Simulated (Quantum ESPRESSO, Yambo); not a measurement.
# AgRhO2 (R-3m): one start, several treatments of the self-energy, part 2 of 2

Wanted: the gap of AgRhO2 (R-3m) under several approximations.

Quantum ESPRESSO 7.5 and Yambo 5.3.0; PBEsol and many-body steps on it, plane waves. Known limits of the many-body steps: not at the basis limit; no spin polarisation; d shell near the gap, gap tends to lie low; d states lean on the start; no spin-orbit coupling.

So far. Step 2 (Empty states on the mesh, 4×4×4 mesh, 183 bands): On this mesh the gap is 0.622 eV. Step 4 (G0W0, Godby-Needs plasmon pole): The gap on the mesh goes from 0.62 eV to 1.01 eV, a correction of +0.39 eV.

## (5) One-shot COHSEX

This step: one-shot COHSEX on PBEsol, plane waves, norm-conserving pseudopotentials.

The input, gw4.in:

```
HF_and_locXC
gw0
dyson
cohsex
em1s
rim_cut
RandQpts= 1000000
RandGvec= 1 RL
EXXRLvcs= 80 Ry
VXCRLvcs= 320 Ry
Chimod= "HARTREE"
% BndsRnXs
 1 | 88 |
%
NGsBlkXs= 8.5 Ry
% LongDrXs
 1 | 1 | 1 |
%
% GbndRnge
 1 | 88 |
%
DysSolver= "n"
ExtendOut
% QPkrange
 13 | 13 | 23 | 26 |
 11 | 11 | 23 | 26 |
 1 | 1 | 23 | 26 |
%
```

Command:

```sh
OMP_NUM_THREADS=1 mpirun -n 4 yambo -F gw4.in -J gw4 -C gw4 > gw4.log
```

The log of the run:

```text
 Yambo, version 5.3.0

 [02] CORE Variables Setup
 =========================

  [... cell, symmetries and grids as in the set-up ...]

  [02.05] Energies & Occupations
  ==============================

  [X] === General ===
  [X] Electronic Temperature                        :  0.000000  0.000000 [eV K]
  [X] Bosonic    Temperature                        :  0.000000  0.000000 [eV K]
  [X] Finite Temperature mode                       : no
  [X] El. density                                   :  0.89995E+24 [cm-3]
  [X] Fermi Level                                   :  12.41153 [eV]

  [X] === Gaps and Widths ===
  [X] Conduction Band Min                           :  0.622327 [eV]
  [X] Valence Band Max                              :  0.000000 [eV]
  [X] Filled Bands                                  :  24
  [X] Empty Bands                                   :   25  183
  [X] Direct Gap                                    :  0.696431 [eV]
  [X] Direct Gap localized at k                     :  11
  [X] Indirect Gap                                  :  0.622327 [eV]
  [X] Indirect Gap between kpts                     :  13  11
  [X] Last valence band width                       :  0.940270 [eV]
  [X] 1st conduction band width                     :  1.300697 [eV]

 [03] Transferred momenta grid and indexing
 ==========================================

 IBZ Q-points                                      :  13
 BZ  Q-points                                      :   64

 K/Q-points units:
 rlu = crystal or reduced units; cc = cartesian coordinates; iku = interal k-units

 Q [ 1]         [rlu]:  0.000000  0.000000  0.000000
 Q [ 2]         [rlu]:  0.16170E-16  0.30048E-16  0.25000
 Q [ 3]         [rlu]: -0.89173E-16 -0.89173E-16 -0.50000
[...]
[Hartree-Fock] Fermi Level                        :  12.41153 [eV]

  [Hartree-Fock] === Gaps and Widths ===
  [Hartree-Fock] Conduction Band Min                :  0.809428 [eV]
  [Hartree-Fock] Valence Band Max                   : -0.168262 [eV]
  [Hartree-Fock] Filled Bands                       :  24
  [Hartree-Fock] Empty Bands                        :   25  183
  [Hartree-Fock] Direct Gap                         :  1.184215 [eV]
  [Hartree-Fock] Direct Gap localized at k          :   4
  [Hartree-Fock] Indirect Gap                       :  0.977691 [eV]
  [Hartree-Fock] Indirect Gap between kpts          :   5   4
  [Hartree-Fock] Last valence band width            :  4.592641 [eV]
  [Hartree-Fock] 1st conduction band width          :  4.394205 [eV]

 [08] Dyson equation: Newton solver
 ==================================

 [Newton] Sc step       :  0.100000 [eV]
 [Newton] Sc steps      :  1

  [08.01] G0W0 (COHSEX)
  =====================

  [  GW  ] Bands range     :   1  26

  QP @ state[ 1 ] K range:  1  1
  QP @ state[ 1 ] b range:  23  26
  QP @ state[ 2 ] K range:  11  11
  QP @ state[ 2 ] b range:  23  26
  QP @ state[ 3 ] K range:  13  13
  QP @ state[ 3 ] b range:  23  26

   Sc Empty Bands                                   : no
   Sc bands terminator                              : no
   Sx RL components                                 :   4397

   QP @ state[ 1 ] K range                          :  1  1
   QP @ state[ 1 ] b range                          :  23  26
   QP @ state[ 2 ] K range                          :  11  11
   QP @ state[ 2 ] b range                          :  23  26
   QP @ state[ 3 ] K range                          :  13  13
   QP @ state[ 3 ] b range                          :  23  26
   GF WF`s kind                                     : Perdew, Burke & Ernzerhof SOL(X)+Perdew, Burke & Ernzerhof SOL(C)
   Xs energies kind                                 : Perdew, Burke & Ernzerhof SOL(X)+Perdew, Burke & Ernzerhof SOL(C)
   Xs WF`s kind                                     : Perdew, Burke & Ernzerhof SOL(X)+Perdew, Burke & Ernzerhof SOL(C)

 [11] Game Over & Game summary
```

Numbers from this step:

| Property | Result |
| --- | --- |
| quasiparticle gap on the points computed | 1.375 eV |
| starting gap on the mesh | 0.6223 eV |
| k of the valence top | -0.5, -0.5, -0.5 |
| k of the conduction bottom | 0.25, -0.5, -0.5 |
| least direct quasiparticle gap on the computed points | 1.447 eV |
| Z at the valence top | 1 |
| Z at the conduction bottom | 1 |

Against G0W0 in Yambo (4×4×4 mesh, 88 bands, screening to 115.6 eV, Godby-Needs plasmon pole), the gap moves by +0.364 eV.

## (6) One-shot Hartree-Fock

This step: one-shot Hartree-Fock on PBEsol, plane waves, norm-conserving pseudopotentials.

The input, gw5.in:

```
HF_and_locXC
rim_cut
RandQpts= 1000000
RandGvec= 1 RL
EXXRLvcs= 80 Ry
VXCRLvcs= 320 Ry
% QPkrange
 13 | 13 | 23 | 26 |
 11 | 11 | 23 | 26 |
 1 | 1 | 23 | 26 |
%
```

Command:

```sh
OMP_NUM_THREADS=1 mpirun -n 4 yambo -F gw5.in -J gw5 -C gw5 > gw5.log
```

The log of the run:

```text
 Yambo, version 5.3.0

 [02] CORE Variables Setup
 =========================

  [... cell, symmetries and grids as in the set-up ...]

  [02.05] Energies & Occupations
  ==============================

  [X] === General ===
  [X] Electronic Temperature                        :  0.000000  0.000000 [eV K]
  [X] Bosonic    Temperature                        :  0.000000  0.000000 [eV K]
  [X] Finite Temperature mode                       : no
  [X] El. density                                   :  0.89995E+24 [cm-3]
[...]
[Hartree-Fock] Conduction Band Min                :  0.809428 [eV]
  [Hartree-Fock] Valence Band Max                   : -0.168262 [eV]
  [Hartree-Fock] Filled Bands                       :  24
  [Hartree-Fock] Empty Bands                        :   25  183
  [Hartree-Fock] Direct Gap                         :  1.184215 [eV]
  [Hartree-Fock] Direct Gap localized at k          :   4
  [Hartree-Fock] Indirect Gap                       :  0.977691 [eV]
  [Hartree-Fock] Indirect Gap between kpts          :   5   4
  [Hartree-Fock] Last valence band width            :  4.592641 [eV]
  [Hartree-Fock] 1st conduction band width          :  4.394205 [eV]

 [08] Game Over & Game summary
```

This step gave:

```
quasiparticle gap on the mesh                         : 7.804 eV
starting gap on the mesh                              : 0.6223 eV
k of the valence top                                  : -0.5, -0.5, -0.5
k of the conduction bottom                            : 0, 0, 0
least direct quasiparticle gap on the computed points : 8.172 eV
```

Against G0W0 in Yambo (4×4×4 mesh, 88 bands, screening to 115.6 eV, Godby-Needs plasmon pole), the gap moves by +6.792 eV.

## (7) The runs together

| run | mesh | bands | screening cutoff (eV) | DFT gap (eV) | gap on the mesh (eV) | direct (eV) |
| --- | --- | --- | --- | --- | --- | --- |
| G0W0, Godby-Needs plasmon pole | 4×4×4 | 88 | 115.6 | 0.622 | 1.012 | 1.071 |
| one-shot COHSEX | 4×4×4 | 88 | 115.6 | 0.622 | 1.375 | 1.447 |
| one-shot Hartree-Fock | 4×4×4 | - | - | 0.622 | 7.804 | 8.172 |

## (8) Summary of results

```
G0W0, Godby-Needs plasmon pole : 1.012 eV
one-shot COHSEX                : 1.375 eV
one-shot Hartree-Fock          : 7.804 eV
known limits                   : not at the basis limit; no spin polarisation; d shell near the gap, gap tends to lie low; d states lean on the start; no spin-orbit coupling
```

What this shows: One-shot COHSEX: +0.364 eV against G0W0, Godby-Needs plasmon pole. One-shot Hartree-Fock: +6.792 eV against G0W0, Godby-Needs plasmon pole. Bare exchange alone opens the gap to 7.80 eV; against G0W0, correlation takes back 6.79 eV. Static COHSEX lies above G0W0: it lacks the factor Z and overstates the Coulomb hole of the filled states. Bands and cutoff are finite, so the gap is not at the basis limit. The miss can reach some tenths of an eV and take either sign; the mesh is an error of its own. A denser mesh or path gives a starting gap of 0.43 eV: the GW mesh misses a band edge, so its gaps are not the fundamental one. The runs have no spin polarisation. For a closed low-spin shell that is the natural state; where a d or f shell is open it is a constraint, and the gap is then not the crystal's own. A d shell, filled or nearly so, lies near the gap. One-shot GW converges very slowly in bands there, not always from below, and on a semilocal start the gap tends to come out low; starts rich in exact exchange can overshoot instead. With d states at the gap, one-shot GW leans hard on its start. The many-body steps are scalar-relativistic: spin-orbit coupling is not in them.

[Paths, hosts, dates, memory and timing lines, banners, echoed tables and standing remarks are left out of the program output.]

[Logs are printed without paths, hosts, clocks, repeated set-up lines and the standing remarks that a program may print on its own settings, such as how far it seeks lower states.]

[Runs of the session that timed out or met a known fault of the program may be left out.]

[Hosts, paths, dates, database ids (printed as entryN), source tags and the programs' standing remarks are cut or masked in the printed files.]
